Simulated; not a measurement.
**Ga2O3: convergence and level of theory in optics**

Settings are changed, step by step, from a base run on Ga2O3.

Method: DFT, PBE, plane-wave PAW, default files, scalar-relativistic, independent-particle optical response without local fields.

## Step 1: The starting structure

It takes space group C2/m (No. 12, monoclinic). Conventional cell: a = 12.214 Å, b = 3.037 Å, c = 5.798 Å, α = 90.00°, β = 103.83°, γ = 90.00°. Ga has 6 O at 1.94 to 2.07 Å nearest. Ga has 4 O at 1.83 to 1.86 Å nearest. Nearest to O lie 3 Ga at 1.83 to 1.94 Å. Nearest to O lie 4 Ga at 1.86 to 2.07 Å. Nearest to O lie 3 Ga at 1.83 to 1.94 Å. Farther neighbours and most contacts between anions are not listed.

Coordinates:

```cif
data_structure
_symmetry_space_group_name_H-M 'C2/m'
_symmetry_Int_Tables_number 12
_cell_length_a 12.2140
_cell_length_b 3.0371
_cell_length_c 5.7981
_cell_angle_alpha 90.000
_cell_angle_beta 103.830
_cell_angle_gamma 90.000
_cell_volume 208.85
loop_
_atom_site_label
_atom_site_type_symbol
_atom_site_symmetry_multiplicity
_atom_site_Wyckoff_symbol
_atom_site_fract_x
_atom_site_fract_y
_atom_site_fract_z
_atom_site_occupancy
Ga1 Ga 4 i 0.34134 0.00000 0.68598 1
Ga2 Ga 4 i 0.40950 0.50000 0.20540 1
O1 O 4 i 0.00410 0.50000 0.74340 1
O2 O 4 i 0.32670 0.50000 0.43680 1
O3 O 4 i 0.33550 0.50000 0.89020 1
```

## Step 2: Spectrum

With the density converged, the vertical transitions are summed over the zone.

input.yaml

```yaml
crystal:
  lattice:
    - [6.107, -1.51855, 0.0]
    - [6.107, 1.51855, 0.0]
    - [-1.3859888959, 0.0, 5.630008738]
  atoms:
    - { symbol: Ga, position: [0.34134, 0.34134, 0.68598] }
    - { symbol: Ga, position: [0.65866, 0.65866, 0.31402] }
    - { symbol: Ga, position: [0.9095, 0.9095, 0.2054] }
    - { symbol: Ga, position: [0.0905, 0.0905, 0.7946] }
    - { symbol: O, position: [0.5041, 0.5041, 0.7434] }
    - { symbol: O, position: [0.4959, 0.4959, 0.2566] }
    - { symbol: O, position: [0.8267, 0.8267, 0.4368] }
    - { symbol: O, position: [0.1733, 0.1733, 0.5632] }
    - { symbol: O, position: [0.8355, 0.8355, 0.8902] }
    - { symbol: O, position: [0.1645, 0.1645, 0.1098] }
kpoints:
  mp_grid: { grid: [8, 8, 4] }
scf:
  occupations: { method: fixed }
hamiltonian:
  xc: pbe
  pseudopotentials: { kind: paw }
output:
  optics:
    e_range: [0, 14]
    de: 0.05
    sigma: 0.1
    nscf_kmesh: { grid: [8, 8, 4] }
    bands: { spectra_wanted_up_to: 14 }
```

On the command line:

```
> dft run input.yaml --threads 4 --pin off --max-ram 8192MiB --backend cpu --events-out ev --progress --plain --runs-dir out
```

Numbers of over 12 decimals in the logs are rounded to 6 here.

What it wrote:

```text
[...]
Crystal: 10 atoms, lattice volume = 104.423 Å³
Basis set: ecut = 420 eV, 2037 PW (Γ), FFT grids on a1−a2, a2, a3
Bands: 54, of which v1, the nominal top of the filled ones, is band 44 counted from 1 (43 counted from 0)
[...]
Space group: C2/m (ITA 12), of the structure as read, at distance tolerance 4.7e-5 Å
k-points: 78 of 256
[...]
preconditioner: auto → Resta (q_TF=auto, 2.652 Å⁻¹)  ε∞=4.7  [insulator: Δε(μ)=2.437 eV  Ē_g=17.838 eV  n_scr=34 (ndim 8)  ℏωp=34.1 eV  f_vac=0.014  ε∞_Penn≈4.7]
[...]
SCF 1 converged in 11 iterations: F = -18539.972368 eV  dr2 = 5.29e-12
[...]
SCF converged after 11 iterations
Free energy (F): -18539.972368 eV
[...]
Fermi energy:    8.221538 eV
[...]
(head of the table of spectra)
# eps_inf(xx yy zz) = 4.086661 4.167575 4.162862
# eps_inf_bands = all
# eps_inf_summed_bands(xx yy zz) = 3.912728 3.991707 3.988319
# eps_inf_completed(xx yy zz) = 4.086661 4.167575 4.162862
# k_sum = mesh_cells
# eps2_relative_error = 0.0012
# eps_inf_relative_error = 0.0044
# f_sum_n_eff(xx yy zz) = 31.830195 31.934557 31.841206 of n_electrons = 88.000000
# f_sum_n_eff_momentum_only(xx yy zz) = 30.285978 30.351158 30.294078
# n_bands = 80
# n_bands_set_by = photon_energy
# valid_up_to_ev = 23.846290
# evaluated_top_ev = 46.700000
# all_electron_strengths = true
# band_completion = completed
# lanczos_steps = 7
# wanted_up_to_ev = 14.000000
# change_inside_cells = 0.0004 (estimated)
```

Elapsed: 1.7 min, on 4 threads of Intel Xeon Platinum 8259CL at 2.50GHz (Skylake/Cascade Lake), shared host; peak memory 3.2 GiB.

This step gave:

```
electronic dielectric constant ε∞, mean over x, y and z (by symmetry where fewer were run)                                                          : 4.139
absorption onset, first axis (α over 10⁴ cm⁻¹, or the direct gap if that lies higher)                                                               : 2.683 eV
photocurrent from vertical transitions in a film 500 nm thick on a perfect mirror (two passes), AM1.5G, no front reflection, all carriers collected : 3.929 mA/cm²
least direct gap on the mesh                                                                                                                        : 2.455 eV
bands summed                                                                                                                                        : 80
spectra valid up to                                                                                                                                 : 23.85 eV
program's estimate of the k-sum error in Im epsilon                                                                                                 : 0.12 %
electrons in the f-sum                                                                                                                              : 31.83
```

The Im ε has structure finer than the step of the table below, so its rows give means over 0.5 eV, whole bins alone (the curve runs from 0 to 14 eV). Peaks (eV: height): E ∥ x 9.55: 3.91; E ∥ y 8.70: 4.82, 10.45: 6.48, 12.30: 4.55; E ∥ z 7.35: 5.17, 9.45: 4.62, 13.80: 3.46.

The Im ε by photon energy; means over each step:

```csv
photon energy (eV),E ∥ x,E ∥ y,E ∥ z
2.0,0,0,2.4e-5
2.5,0.0630,9.8e-4,0.246
3.0,0.675,0.0653,0.724
3.5,0.952,0.549,0.852
4.0,1.09,1.03,0.966
4.5,1.25,1.28,1.17
5.0,1.38,1.48,1.40
5.5,1.56,1.66,1.50
6.0,1.77,1.95,1.75
6.5,2.26,2.15,2.36
7.0,2.75,2.22,3.49
7.5,2.89,2.79,4.66
8.0,2.85,3.01,3.14
8.5,3.40,4.03,3.14
9.0,3.81,4.38,3.30
9.5,3.80,5.28,4.25
10.0,3.52,5.26,3.63
10.5,3.63,5.88,3.20
11.0,3.35,3.85,2.91
11.5,2.93,3.31,2.85
12.0,3.06,3.84,2.91
12.5,2.96,4.08,2.94
13.0,3.08,3.13,3.05
13.5,3.35,2.94,3.28
```

## Step 3: Functional LDA

Another local or semilocal functional on the same cell shows how much of the result is the choice of functional.

This step: DFT, LDA, plane-wave PAW, default files, scalar-relativistic, independent-particle optical response without local fields.

input.yaml: that of step 2 with these lines changed.

```diff
@@ -21,3 +21,3 @@
 hamiltonian:
-  xc: pbe
+  xc: lda
   pseudopotentials: { kind: paw }
```

What it wrote:

```text
[...]
Crystal: 10 atoms, lattice volume = 104.423 Å³
Basis set: ecut = 420 eV, 2037 PW (Γ), FFT grids on a1−a2, a2, a3
Bands: 54, of which v1, the nominal top of the filled ones, is band 44 counted from 1 (43 counted from 0)
[...]
k-points: 78 of 256
[...]
SCF 1 converged in 11 iterations: F = -18163.875322 eV  dr2 = 6.86e-12
[...]
SCF converged after 11 iterations
Free energy (F): -18163.875322 eV
[...]
Fermi energy:    7.833729 eV
[...]
(head of the table of spectra)
# eps_inf(xx yy zz) = 4.209163 4.286814 4.287338
# eps_inf_bands = all
# eps_inf_summed_bands(xx yy zz) = 4.038827 4.115325 4.116924
# eps_inf_completed(xx yy zz) = 4.209163 4.286814 4.287338
# k_sum = mesh_cells
# eps2_relative_error = 0.0013
# eps_inf_relative_error = 0.0044
# f_sum_n_eff(xx yy zz) = 32.234183 32.384563 32.267303 of n_electrons = 88.000000
# f_sum_n_eff_momentum_only(xx yy zz) = 30.732273 30.890180 30.783110
# n_bands = 81
# n_bands_set_by = photon_energy
# valid_up_to_ev = 23.930293
# evaluated_top_ev = 46.850000
# all_electron_strengths = true
# band_completion = completed
# lanczos_steps = 7
# wanted_up_to_ev = 14.000000
# change_inside_cells = 0.0004 (estimated)
```

Run time: 1.7 min. Hardware: 4 threads; peak memory 3.3 GiB; 6.5 min of CPU time.

Numbers from this step:

| Quantity | Value |
| --- | --- |
| electronic dielectric constant ε∞, mean over x, y and z (by symmetry where fewer were run) | 4.261 |
| absorption onset, first axis (α over 10⁴ cm⁻¹, or the direct gap if that lies higher) | 2.584 eV |
| main peak of Im epsilon, first axis | 9.396 eV |
| photocurrent from vertical transitions in a film 500 nm thick on a perfect mirror (two passes), AM1.5G, no front reflection, all carriers collected | 4.922 mA/cm² |
| least direct gap on the mesh | 2.347 eV |
| bands summed | 81 |
| spectra valid up to | 23.93 eV |
| program's estimate of the k-sum error in Im epsilon | 0.13 % |
| electrons in the f-sum | 32.23 |

The runs together, line E ∥ x. The Im ε, E ∥ x by photon energy; read off at these points:

```csv
photon energy (eV),base run,functional LDA
2.00,0,0
2.50,0.0309,0.0754
3.00,0.720,0.825
3.50,0.962,1.02
4.00,1.09,1.16
4.50,1.24,1.30
5.00,1.37,1.43
5.50,1.56,1.65
6.00,1.71,1.95
6.50,2.25,2.45
7.00,2.77,3.08
7.50,2.89,2.89
8.00,2.76,3.17
8.50,3.37,3.65
9.00,3.90,3.95
9.40,3.84,4.08
9.50,3.89,3.92
10.00,3.56,3.70
10.50,3.59,3.70
11.00,3.29,3.23
11.50,2.92,3.09
12.00,3.01,3.31
12.20,3.23,3.12
12.50,2.90,2.92
13.00,3.07,3.41
13.50,3.44,3.36
14.00,3.53,3.59
```

ε∞ goes from 4.14 to 4.26, the least direct gap goes from 2.46 to 2.35 eV and the onset goes from 2.68 to 2.58 eV, at about the same cost.

## Step 4: Functional r2SCAN

r2SCAN is a meta-GGA; through the kinetic-energy density it tends to open gaps somewhat over a GGA.

This step: DFT, r2SCAN, plane-wave PAW, default files, scalar-relativistic, independent-particle optical response without local fields.

input.yaml: that of step 3 with these lines changed.

```diff
@@ -21,3 +21,3 @@
 hamiltonian:
-  xc: lda
+  xc: r2scan
   pseudopotentials: { kind: paw }
```

What it wrote:

```text
[...]
Crystal: 10 atoms, lattice volume = 104.423 Å³
Basis set: ecut = 500 eV, 2661 PW (Γ), FFT grids on a1−a2, a2, a3, exchange–correlation on 96×192×180 points (64 copies of the dense FFT grid, shifted against one another)
Bands: 54, of which v1, the nominal top of the filled ones, is band 44 counted from 1 (43 counted from 0)
[...]
k-points: 78 of 256
[...]
SCF 1 converged in 13 iterations: F = -18577.838629 eV  dr2 = 1.39e-12
[...]
SCF converged after 13 iterations
Free energy (F): -18577.838629 eV
[...]
Fermi energy:    7.765383 eV
[...]
(head of the table of spectra)
# eps_inf(xx yy zz) = 3.680384 3.773150 3.739025
# eps_inf_bands = all
# eps_inf_summed_bands(xx yy zz) = 3.509398 3.600298 3.567412
# eps_inf_completed(xx yy zz) = 3.680384 3.773150 3.739025
# k_sum = mesh_cells
# eps2_relative_error = 0.0013
# eps_inf_relative_error = 0.0050
# f_sum_n_eff(xx yy zz) = 32.839944 32.950634 32.842465 of n_electrons = 88.000000
# f_sum_n_eff_momentum_only(xx yy zz) = 28.736161 28.813762 28.734700
# n_bands = 80
# n_bands_set_by = photon_energy
# valid_up_to_ev = 25.007393
# evaluated_top_ev = 48.900000
# all_electron_strengths = true
# band_completion = completed
# lanczos_steps = 7
# wanted_up_to_ev = 14.000000
# change_inside_cells = 0.0004 (estimated)
```

The job ended after 2.7 min (4 threads; peak memory 3.8 GiB; 10 min of CPU time).

This step gave:

```
electronic dielectric constant ε∞, mean over x, y and z (by symmetry where fewer were run)                                                          : 3.731
absorption onset, first axis (α over 10⁴ cm⁻¹, or the direct gap if that lies higher)                                                               : 3.328 eV
main peak of Im epsilon, first axis                                                                                                                 : 10.07 eV
photocurrent from vertical transitions in a film 500 nm thick on a perfect mirror (two passes), AM1.5G, no front reflection, all carriers collected : 0.7040 mA/cm²
least direct gap on the mesh                                                                                                                        : 3.115 eV
bands summed                                                                                                                                        : 80
spectra valid up to                                                                                                                                 : 25.01 eV
electrons in the f-sum                                                                                                                              : 32.84
```

The runs together, line E ∥ x. Table of Im ε, E ∥ x by photon energy; read off at these points:

```csv
photon energy (eV),base run,functional r2SCAN
2.00,0,0
2.50,0.0309,0
3.00,0.720,0.00119
3.50,0.962,0.431
4.00,1.09,0.768
4.50,1.24,0.886
5.00,1.37,1.05
5.50,1.56,1.19
6.00,1.71,1.31
6.50,2.25,1.49
7.00,2.77,1.86
7.50,2.89,2.16
8.00,2.76,2.71
8.50,3.37,2.57
9.00,3.90,2.89
9.50,3.89,3.39
10.00,3.56,3.59
10.50,3.59,3.26
11.00,3.29,3.12
11.50,2.92,3.49
12.00,3.01,2.93
12.20,3.23,2.68
12.50,2.90,2.61
13.00,3.07,3.07
13.50,3.44,2.59
14.00,3.53,2.88
```

ε∞ goes from 4.14 to 3.73, the least direct gap goes from 2.46 to 3.12 eV and the onset goes from 2.68 to 3.33 eV, at 1.6 times the base run's time.

## Step 5: Static response with local fields, r2SCAN

Perturbation theory gives the static response with local fields and the functional's kernel, and it needs no empty bands.

This step: DFT, r2SCAN, plane-wave PAW, default files, scalar-relativistic, static field response by perturbation theory with local fields.

input.yaml: that of step 4 with these lines changed.

```diff
@@ -23,8 +23,2 @@
   pseudopotentials: { kind: paw }
-output:
-  optics:
-    e_range: [0, 14]
-    de: 0.05
-    sigma: 0.1
-    nscf_kmesh: { grid: [8, 8, 4] }
-    bands: { spectra_wanted_up_to: 14 }
+dielectric: {}
```

What it wrote:

```text
[...]
Crystal: 10 atoms, lattice volume = 104.423 Å³
Basis set: ecut = 500 eV, 2661 PW (Γ), exchange–correlation on 192×192×180 points (64 copies of the dense FFT grid, shifted against one another)
Bands: 54, of which v1, the nominal top of the filled ones, is band 44 counted from 1 (43 counted from 0)
[...]
k-points: 132 of 256 (irreducible under 1 space group operation, time reversal used)
[...]
SCF 1 converged in 11 iterations: F = -18577.838629 eV  dr2 = 6.56e-11
[...]
DFPT response loops at Γ: preconditioner auto → Resta (q_TF=auto, 2.652 Å⁻¹)  ε∞=4.4 (no band partly filled); β = 1.00, the filter's whole step (`scf.mixing.beta` (0.50) is not read by the response loops at its default; to damp them type it under 1.00, their step now; it binds the ground state too); Broyden in place of MSR1
[...]
Bands: 45, of which v1, the nominal top of the filled ones, is band 44 counted from 1 (43 counted from 0)
k-points: 72 of 256
[...]
SCF 1 converged in 5 iterations: F = -18577.599248 eV  dr2 = 4.59e-8
[...]
SCF converged after 11 iterations
Free energy (F): -18577.838629 eV
[...]
Fermi energy:    7.765384 eV
[...]
ε∞ (high-frequency dielectric tensor):
[...]
solved inside a basis spanned on kpoints, on 8×8×4 k-points, its susceptibility summed on 12×12×6: ε∞ is read to err by 1.6e-2, Z* by 2.9e-2 e (field_mesh: kpoints solves on kpoints); Z* is corrected for what the basis lacks
```

Elapsed: 8.6 min, on 4 threads; peak memory 5.2 GiB; 34 min of CPU time.

Numbers from this step:

| Quantity | Value |
| --- | --- |
| electronic dielectric constant ε∞, mean over x, y and z (by symmetry where fewer were run) | 3.761 |

ε∞ with local fields:

```
3.68 0.00 0.00
0.00 3.81 0.00
0.00 0.00 3.79
```

Diagonal elements. Born, by row:

```csv
atom,Z*xx (e),Z*yy (e),Z*zz (e)
Ga1,3.238,3.443,3.133
Ga2,3.238,3.443,3.133
Ga3,2.74,2.892,3.053
Ga4,2.74,2.892,3.053
O5,-2.264,-2.255,-1.415
O6,-2.264,-2.255,-1.415
O7,-2.241,-1.973,-2.292
O8,-2.241,-1.973,-2.292
O9,-1.473,-2.107,-2.479
O10,-1.473,-2.107,-2.479
```

The principal values of the ε∞ with local fields are 3.68, 3.79 and 3.81.

## Step 6: Runs side by side

Missteps, static runs and runs along another axis are left out of this table.

Times are for 4 threads of Intel Xeon Platinum 8259CL at 2.50GHz (Skylake/Cascade Lake), shared host. The series side by side:

```csv
no.,run,"electronic dielectric constant ε∞, mean over x, y and z (by symmetry where fewer were run)",least direct gap on the mesh (eV),"absorption onset, first axis (α over 10⁴ cm⁻¹, or the direct gap if that lies higher) (eV)",time,memory (GiB)
1,spectrum,4.139,2.455,2.683,1.7 min,3.2
2,functional LDA,4.261,2.347,2.584,1.7 min,3.3
3,functional r2SCAN,3.731,3.115,3.328,2.7 min,3.8
```

## Step 7: Results

```json
{
 "electronic dielectric constant ε∞, mean over x, y and z (by symmetry where fewer were run) (independent particles)": "4.14",
 "absorption onset, first axis (α over 10⁴ cm⁻¹, or the direct gap if that lies higher)": "2.68 eV",
 "photocurrent from vertical transitions in a film 500 nm thick on a perfect mirror (two passes), AM1.5G, no front reflection, all carriers collected": "3.93 mA/cm²",
 "electronic dielectric constant ε∞, mean over x, y and z (by symmetry where fewer were run) (static response with local fields, r2SCAN)": "3.76"
}
```

In words: ε∞ moves most in “functional r2SCAN” (-10 %) and “functional LDA” (+3 %). The absorption coefficient passes 10⁴ cm⁻¹ at 2.68 eV, inside the visible range. Across the runs of step 6 the electronic dielectric constant ε∞, mean over x, y and z (by symmetry where fewer were run) runs from 3.73 (functional r2SCAN) to 4.26 (functional LDA), while the wall time spans a factor of 1.6. In the base spectrum excitons and phonon-assisted transitions are missing, and so are local fields; PBE gaps are as a rule too small, which pulls the onset down and ε∞ up. In the base run ε includes the program's bounded estimate of what the bands above those summed add.

[Logs are printed without paths, hosts, clocks, repeated set-up lines and the standing remarks that a program may print on its own settings, such as how far it seeks lower states.]

[Hosts, paths, dates, database ids (printed as entryN), source tags and the programs' standing remarks are cut or masked in the printed files.]
